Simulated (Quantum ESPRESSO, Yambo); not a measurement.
# Cu2O (Cuprite): Bethe-Salpeter spectra with Yambo, part 3 of 3

Aim: the absorption spectrum of Cu2O (Cuprite) with electron-hole interaction, and what each part of the kernel does.

Quantum ESPRESSO 7.5 and Yambo 5.3.0; LDA and many-body steps on it, plane waves. Known limits of the many-body steps: not at the basis limit; d shell near the gap, gap tends to lie low; coarse k mesh; bindings not settled in the k mesh.

So far. Step 10 (Finite momentum (q 3)): The lowest state lies at 1.615 eV.

The database entry behind the starting cell differs from later determinations by our own check (0.1 to 0.3 % short, probably kX units), so it need not match the best structure at ambient conditions.

In doubt: a PseudoDojo file used here is known to give poor structures and forces, which bears on pressures, cells, forces and phonons.

### Step 11. RPA with local fields (no direct term)

Level of this step: Bethe-Salpeter equation on LDA with a scissors shift, plane waves, norm-conserving pseudopotentials (Yambo).

bse9.in reads:

```
optics
bss
bse
em1s
dipoles
rim_cut
RandQpts= 1000000
RandGvec= 1 RL
Chimod= "HARTREE"
BSKmod= "HARTREE"
BSEmod= "resonant"
BSSmod= "h"
BSENGexx= 30 Ry
BSENGBlk= 6 Ry
% BSEQptR
 1 | 1 |
%
% BSEBands
 27 | 49 |
%
% BEnRange
 0 | 6 | eV
%
% BDmRange
 0.1 | 0.1 | eV
%
BEnSteps= 121
% BLongDir
 1 | 0 | 0 |
%
% BndsRnXs
 1 | 96 |
%
NGsBlkXs= 6 Ry
% LongDrXs
 1 | 1 | 1 |
%
% KfnQP_E
 0.842 | 1.0 | 1.0 |
%
BSHayTrs= -0.02
```

Command:

```console
> OMP_NUM_THREADS=1 mpirun -n 4 yambo -F bse9.in -J bse9,bse3_W -C bse9 > bse9.log
```

What it wrote:

```text
 Yambo, version 5.3.0

 [02] CORE Variables Setup
 =========================

  [... cell, symmetries and grids as in the set-up ...]

  [02.05] Energies & Occupations
  ==============================

  [X] === General ===
  [X] Electronic Temperature                        :  0.000000  0.000000 [eV K]
  [X] Bosonic    Temperature                        :  0.000000  0.000000 [eV K]
  [X] Finite Temperature mode                       : no
  [X] El. density                                   :  0.11383E+25 [cm-3]
[...]
[08.02] BSE solver(s) @q1
  =========================

  [08.03] Haydock Solver in the optics basis @q1 using the hermitian scheme
  =========================================================================

  Accuracy (requested)      : -0.020000 [o/o]

  [WARNING] [EPS_extend] Possible inaccuracy in the EPS prolungation

  [WARNING] [EPS_extend] Possible inaccuracy in the EPS prolungation

  [WARNING] [EPS_extend] Possible inaccuracy in the EPS prolungation

[...]
[WARNING] [EPS_extend] Possible inaccuracy in the EPS prolungation

  [WARNING] [EPS_extend] Possible inaccuracy in the EPS prolungation
  Iterations                :   87

 [11] Game Over & Game summary
```

Numbers from this step:

```yaml
transitions_in_the_window: 5760
direct_gap_of_the_transition_levels: 1.350 eV
```

The program warns that the window of bands cuts a degenerate level, which breaks the symmetry of states and spectrum.

### Step 12. Window without empty bands

bse10.in reads:

```
optics
bss
bse
em1s
dipoles
rim_cut
RandQpts= 1000000
RandGvec= 1 RL
Chimod= "HARTREE"
BSKmod= "SEX"
BSEmod= "resonant"
BSSmod= "d"
BSENGexx= 30 Ry
BSENGBlk= 6 Ry
% BSEQptR
 1 | 1 |
%
% BSEBands
 43 | 44 |
%
% BEnRange
 0 | 4 | eV
%
% BDmRange
 0.1 | 0.1 | eV
%
BEnSteps= 81
% BLongDir
 1 | 0 | 0 |
%
% BndsRnXs
 1 | 96 |
%
NGsBlkXs= 6 Ry
% LongDrXs
 1 | 1 | 1 |
%
% KfnQP_E
 0.842 | 1.0 | 1.0 |
%
WRbsWF
```

Command:

```console
> OMP_NUM_THREADS=1 mpirun -n 4 yambo -F bse10.in -J bse10,bse3_W -C bse10 > bse10.log
```

What it wrote:

```text
 Yambo, version 5.3.0

 [02] CORE Variables Setup
 =========================

  [... cell, symmetries and grids as in the set-up ...]

  [02.05] Energies & Occupations
  ==============================

  [X] === General ===
  [X] Electronic Temperature                        :  0.000000  0.000000 [eV K]
  [X] Bosonic    Temperature                        :  0.000000  0.000000 [eV K]
  [X] Finite Temperature mode                       : no
  [X] El. density                                   :  0.11383E+25 [cm-3]
  [X] Fermi Level                                   :  10.91997 [eV]

  [X] === Gaps and Widths ===
  [X] Conduction Band Min                           :  0.507930 [eV]
  [X] Valence Band Max                              :  0.000000 [eV]
  [X] Filled Bands                                  :   44
  [X] Empty Bands                                   :   45  158
  [X] Direct Gap                                    :  0.507930 [eV]
  [X] Direct Gap localized at k                     :  1
  [X] Indirect Gap                                  :  0.507930 [eV]
  [X] Indirect Gap between kpts                     :  1  1
  [X] Last valence band width                       :  0.668997 [eV]
  [X] 1st conduction band width                     :  1.887454 [eV]

 [03] Transferred momenta grid and indexing
 ==========================================

 IBZ Q-points                                      :  10
 BZ  Q-points                                      :   64

 K/Q-points units:
 rlu = crystal or reduced units; cc = cartesian coordinates; iku = interal k-units

 Q [ 1]         [rlu]:  0.000000  0.000000  0.000000
 Q [ 2]         [rlu]:  0.000000  0.000000  0.250000
 Q [ 3]         [rlu]:  0.000000  0.000000 -0.500000
[...]
[K+QP] === Gaps and Widths ===
  [K+QP] Conduction Band Min                        :  0.507930 [eV]
  [K+QP] Valence Band Max                           :  0.000000 [eV]
  [K+QP] Filled Bands                               :   44
  [K+QP] Empty Bands                                :   45  158
  [K+QP] Direct Gap                                 :  0.507930 [eV]
  [K+QP] Direct Gap localized at k                  :  1
  [K+QP] Indirect Gap                               :  0.507930 [eV]
  [K+QP] Indirect Gap between kpts                  :  1  1
  [K+QP] Last valence band width                    :  0.668997 [eV]
  [K+QP] 1st conduction band width                  :  1.887454 [eV]

  [coarse-grid] Minimum Bare Gap        [ev]:  0.507930
  [coarse-grid] Minimum Gap Correction  [ev]:  0.000000

  Eqp @ K [ 1]
  -111.2538 -111.2519 -111.2519 -111.2519  -69.2927  -69.2786  -69.2786  -69.2786
  -69.00669 -69.00669 -68.99809 -68.99809 -68.99809 -68.99690 -68.99690 -68.99690
  -19.89724 -19.09685  -7.37478  -7.37478  -7.37478  -4.91334  -4.89798  -4.89798
[...]
Eqp @ K [ 2]
[...]
Eqp @ K [ 3]
[...]
Eqp @ K [ 8]
[...]
Eqp @ K [ 9]
[...]
[... 9 further rows ...]
   23.96582  23.96582  27.39214  30.40965  30.40965  30.40965  30.81201  30.81201
   31.28895  31.28895  31.28895  32.50663  33.04888  33.04888  33.13636  33.13636

 [06] Dipoles
 ============

  [06.01] Setup: observables and procedures
  =========================================

  [WARNING] [r,Vnl^pseudo] included in position and velocity dipoles.

  [WARNING] In case H contains other non local terms, these are neglected

 [07] Static Dielectric Matrix
 =============================

 [RD./bse3_W//ndb.em1s_fragment_2]-----------------------------------------------
  X energy range                                   :  0.000000  0.000000 eV
  X damping range                                  :  0.001000  0.001000 eV

[ERROR] STOP signal received while in[08.01.01] Transition pre-analysis @q1
[ERROR] The whole BSE has zero dimension !
```

The run stopped with an error.

The program's words: [ERROR] STOP signal received while in[08.01.01] Transition pre-analysis @q1 [ERROR] The whole BSE has zero dimension !

The fault put into this input: window without empty bands.

### Step 13. Empty states on the mesh, 6×6×6 mesh, 72 bands

This step: Quantum ESPRESSO 7.5; DFT, LDA, plane waves, norm-conserving pseudopotentials.

pw.in reads:

```
&control
  calculation = 'nscf'
  prefix = 'x'
  outdir = 'o'
  pseudo_dir = 'pseudo'
/
&system
  ibrav = 0
  nat = 6
  ntyp = 2
  ecutwfc = 76.0
  nbnd = 72
  force_symmorphic = .true.
/
&electrons
  conv_thr = 1e-9
  electron_maxstep = 80
  diago_full_acc = .true.
  diago_thr_init = 5e-6
/
ATOMIC_SPECIES
  Cu 63.546 Cu.upf
  O 15.999 O.upf
CELL_PARAMETERS angstrom
  4.2600000000 0.0000000000 0.0000000000
  0.0000000000 4.2600000000 0.0000000000
  0.0000000000 0.0000000000 4.2600000000
ATOMIC_POSITIONS crystal
  Cu 0.2500000000 0.2500000000 0.2500000000
  Cu 0.2500000000 0.7500000000 0.7500000000
  Cu 0.7500000000 0.7500000000 0.2500000000
  Cu 0.7500000000 0.2500000000 0.7500000000
  O 0.0000000000 0.0000000000 0.0000000000
  O 0.5000000000 0.5000000000 0.5000000000
K_POINTS automatic
  6 6 6 0 0 0
```

Command:

```console
> OMP_NUM_THREADS=1 mpirun -n 4 pw.x -nk 4 -in pw.in > pw.out
```

What it wrote:

```text
[banner, memory and clock lines left out]
Program PWSCF v.7.5 starts

     Atomic positions and unit cell read from directory:
     o/x.save/

     Message from routine setup:
     using ibrav=0 with symmetry is DISCOURAGED, use correct ibrav instead

     G-vector sticks info

     bravais-lattice index     =            0
     lattice parameter (alat)  =       8.0502  a.u.
     unit-cell volume          =     521.7055 (a.u.)^3
     number of atoms/cell      =            6
     number of atomic types    =            2
     number of electrons       =        88.00
[...]
k = 0.0000 0.0000 0.1667 (  5823 PWs)   bands (ev):

  -100.3336-100.3322-100.3321-100.3321 -58.3735 -58.3599 -58.3598 -58.3598
[...]
k = 0.0000 0.0000 0.3333 (  5810 PWs)   bands (ev):

  -100.3333-100.3325-100.3321-100.3321 -58.3702 -58.3626 -58.3598 -58.3598
[...]
25.2275  25.2275  25.3033  26.0436  26.6092  26.6092  28.3309  29.0946
    29.0946  30.8858  32.1248  35.4489  35.4489  35.7436  36.6056  37.6789

          k = 0.0000 0.0000-0.5000 (  5846 PWs)   bands (ev):

     [... further k-points ...]

     highest occupied, lowest unoccupied level (ev):    10.9200   11.4279

     XML data file, pseudopotentials, collected wavefunctions
```

The job ended after 12 s (4 MPI ranks; peak memory 0.37 GiB; 48 s of CPU time).

Numbers from this step:

```yaml
gap: 0.5079 eV
k_of_the_valence_top: 0, 0, 0
k_of_the_conduction_bottom: 0, 0, 0
least_direct_gap: 0.5079 eV
k_points_computed: 20
lowest_point_of_the_top_converged_band_above_the_valence_top: 22.97 eV
```

On this mesh the gap is 0.508 eV.

### Step 14. Conversion and set-up

This step: Yambo 5.3.0; conversion and set-up on LDA, plane waves, norm-conserving pseudopotentials.

Command:

```console
> (cd o/x.save; p2y > p2y.log; mv SAVE ../..); yambo > setup.log
```

What it wrote:

```text
 Yambo, version 5.3.0

 [02] CORE Variables Setup
 =========================

  [02.01] Unit cells
  ==================

  Cell kind             :  CUB
  Atoms in the cell     :  Cu  O
  number of Cu atoms    :   4
  number of O  atoms    :  2

  List of atomic masses
  Mass of Cu    :  63.54600
  Mass of O     :  15.99900

  List of atomic coordinates    : [cc]
  Cu1       :  2.012558  2.012558  2.012558  order 1
  Cu2       :  2.012558  6.037675  6.037675  order 2
  Cu3       :  6.037675  6.037675  2.012558  order 3
  Cu4       :  6.037675  2.012558  6.037675  order 4
[...]
K/Q-points units:
 rlu = crystal or reduced units; cc = cartesian coordinates; iku = interal k-units

 Q [ 1]         [rlu]:  0.000000  0.000000  0.000000
 Q [ 2]         [rlu]:  0.000000  0.000000  0.166667
 Q [ 3]         [rlu]:  0.000000  0.000000  0.333333
[...]
Q [ 8]         [rlu]:  0.000000  0.333333  0.333333
 Q [ 9]         [rlu]:  0.000000  0.333333 -0.500000
 Q [10]         [rlu]:  0.000000 -0.500000 -0.500000
     [... 8 further rows ...]
 Q [19]         [rlu]:  0.333333 -0.500000 -0.500000
 Q [20]         [rlu]: -0.500000 -0.500000 -0.500000

  [03.01] X indexes
  =================

   [03.01.01] Sigma indexes
   ========================

 [06] Game Over & Game summary
```

### Step 15. k mesh (6×6×6)

This step: Bethe-Salpeter equation on LDA with a scissors shift, plane waves, norm-conserving pseudopotentials.

bse12.in reads:

```
optics
bss
bse
em1s
dipoles
rim_cut
RandQpts= 1000000
RandGvec= 1 RL
Chimod= "HARTREE"
BSKmod= "SEX"
BSEmod= "resonant"
BSSmod= "h"
BSENGexx= 30 Ry
BSENGBlk= 4 Ry
% BSEQptR
 1 | 1 |
%
% BSEBands
 34 | 48 |
%
% BEnRange
 0 | 4 | eV
%
% BDmRange
 0.1 | 0.1 | eV
%
BEnSteps= 81
% BLongDir
 1 | 0 | 0 |
%
% BndsRnXs
 1 | 72 |
%
NGsBlkXs= 4 Ry
% LongDrXs
 1 | 1 | 1 |
%
% KfnQP_E
 0.842 | 1.0 | 1.0 |
%
BSHayTrs= -0.02
```

Command:

```console
> OMP_NUM_THREADS=1 mpirun -n 4 yambo -F bse12.in -J bse12 -C bse12 > bse12.log
```

What it wrote:

```text
 Yambo, version 5.3.0

 [02] CORE Variables Setup
 =========================

  [... cell, symmetries and grids as in the set-up ...]

  [02.05] Energies & Occupations
  ==============================

  [X] === General ===
  [X] Electronic Temperature                        :  0.000000  0.000000 [eV K]
  [X] Bosonic    Temperature                        :  0.000000  0.000000 [eV K]
  [X] Finite Temperature mode                       : no
  [X] El. density                                   :  0.11383E+25 [cm-3]
[...]
============================

   [08.01.07] Haydock Solver in the optics basis @q1 using the hermitian scheme
   ============================================================================

   Accuracy (requested)      : -0.020000 [o/o]

   [WARNING] [EPS_extend] Possible inaccuracy in the EPS prolungation

   [WARNING] [EPS_extend] Possible inaccuracy in the EPS prolungation

   [WARNING] [EPS_extend] Possible inaccuracy in the EPS prolungation

[...]
[WARNING] [EPS_extend] Possible inaccuracy in the EPS prolungation

   [WARNING] [EPS_extend] Possible inaccuracy in the EPS prolungation
   Iterations                :   81

 [11] Game Over & Game summary
```

Numbers from this step:

```yaml
transitions_in_the_window: 9504
direct_gap_of_the_transition_levels: 1.350 eV
```

The window of bands is narrower than in the first exciton run, so this row is not like for like with it.

The program warns that the window of bands cuts a degenerate level, which breaks the symmetry of states and spectrum.

### Step 16. The runs together

```
                                   run   mesh  transitions  broadening (eV)  direct gap (eV)  lowest state (eV)  binding (eV)  mesh cell's term (eV)  tallest peak (eV)  height
                              excitons  4×4×4         5760              0.1            1.350              1.181         0.169                  0.212               1.85    22.1
                      levels from G0W0  4×4×4         3840              0.1            1.350              1.184         0.166                  0.212               1.35    20.9
            triplet (no exchange term)  4×4×4         3840              0.1            1.350              1.141         0.209                  0.212                  -       -
                   beyond Tamm-Dancoff  4×4×4         2304              0.1            1.350              1.179         0.171                  0.212               1.85    21.5
                 finite momentum (q 2)  4×4×4         3072              0.1                -              1.345             -                      -                  -       -
                 finite momentum (q 3)  4×4×4         3072              0.1                -              1.615             -                      -               3.75    1.89
RPA with local fields (no direct term)  4×4×4         5760              0.1            1.350                  -             -                      -               2.05    17.3
                        k mesh (6×6×6)  6×6×6         9504              0.1            1.350                  -             -                      -               3.50    16.8
```

### Step 17. Outcome

| Quantity | Value |
| --- | --- |
| excitons | lowest state 1.181 eV (not settled in the k mesh) |
| levels from G0W0 | lowest state 1.184 eV (not settled in the k mesh) |
| triplet (no exchange term) | lowest state 1.141 eV (not settled in the k mesh) |
| beyond Tamm-Dancoff | lowest state 1.179 eV (not settled in the k mesh) |
| finite momentum (q 2) | lowest state 1.345 eV (not settled in the k mesh) |
| finite momentum (q 3) | lowest state 1.615 eV (not settled in the k mesh) |
| RPA with local fields (no direct term) | tallest peak 2.0 eV |
| k mesh (6×6×6) | tallest peak 3.5 eV |

**Reading.** On the 4×4×4 mesh the lowest exciton lies at 1.181 eV, 0.169 eV below the direct gap; one cell of the mesh carries a screened Coulomb term of 0.21 eV, so this binding is not shown settled. That state is dark or weak; the first strong one lies at 1.850 eV. Bindings below are those of the lowest state. Levels from G0W0, against «excitons (4×4×4)»: the lowest state stays within 0.01 eV (keys changed: BSEBands, BEnSteps, BEnRange, KfnQP_E and the band window). Triplet (no exchange term), against «excitons (4×4×4)»: the lowest state moves by −0.040 eV (keys changed: BSEBands, BSENGexx, BEnSteps, BEnRange and the band window). Triplets are dark. Beyond Tamm-Dancoff, against «excitons (4×4×4)»: the lowest state stays within 0.01 eV (keys changed: BSEBands, BSEmod, BEnSteps, BEnRange and the band window). Finite momentum (q 2), against «excitons (4×4×4)»: the lowest state moves by +0.164 eV (keys changed: BSEBands, BSEQptR, BEnSteps, BEnRange and the band window). Finite momentum (q 3), against «excitons (4×4×4)»: the lowest state moves by +0.434 eV (keys changed: BSEBands, BSEQptR, BEnSteps, BEnRange and the band window). RPA with local fields (no direct term), against «excitons (4×4×4)»: the tallest peak goes from 1.85 eV to 2.05 eV (keys changed: BSKmod, BSSmod and BSHayTrs). k mesh (6×6×6), against «excitons (4×4×4)»: the tallest peak goes from 1.85 eV to 3.50 eV (keys changed: BndsRnXs, NGsBlkXs, BSEBands, BSENGBlk, BSSmod, BEnSteps, BEnRange, BSHayTrs, the mesh and the band window). A rigid shift treats all transitions alike. In the G0W0 table the openings from the upper filled bands to the empty bands at the same k run from +0.33 to +1.29 eV (median +0.76), where the shift is +0.84 eV, so peaks stand off by such differences. Lines within a few meV of each other can be one level split by numerical noise, or distinct levels. Screening is static and electronic alone, and only transitions inside the band window count. A d shell, filled or nearly so, lies near the gap. One-shot GW converges very slowly in bands there, not always from below, and on a semilocal start the gap tends to come out low; starts rich in exact exchange can overshoot instead.

[Paths, hosts, dates, memory and timing lines, banners, echoed tables and standing remarks are left out of the program output.]

[Logs are printed without paths, hosts, clocks, repeated set-up lines and the standing remarks that a program may print on its own settings, such as how far it seeks lower states.]

[Runs of the session that timed out or met a known fault of the program may be left out.]

[Hosts, paths, dates, database ids (printed as entryN), source tags and the programs' standing remarks are cut or masked in the printed files.]
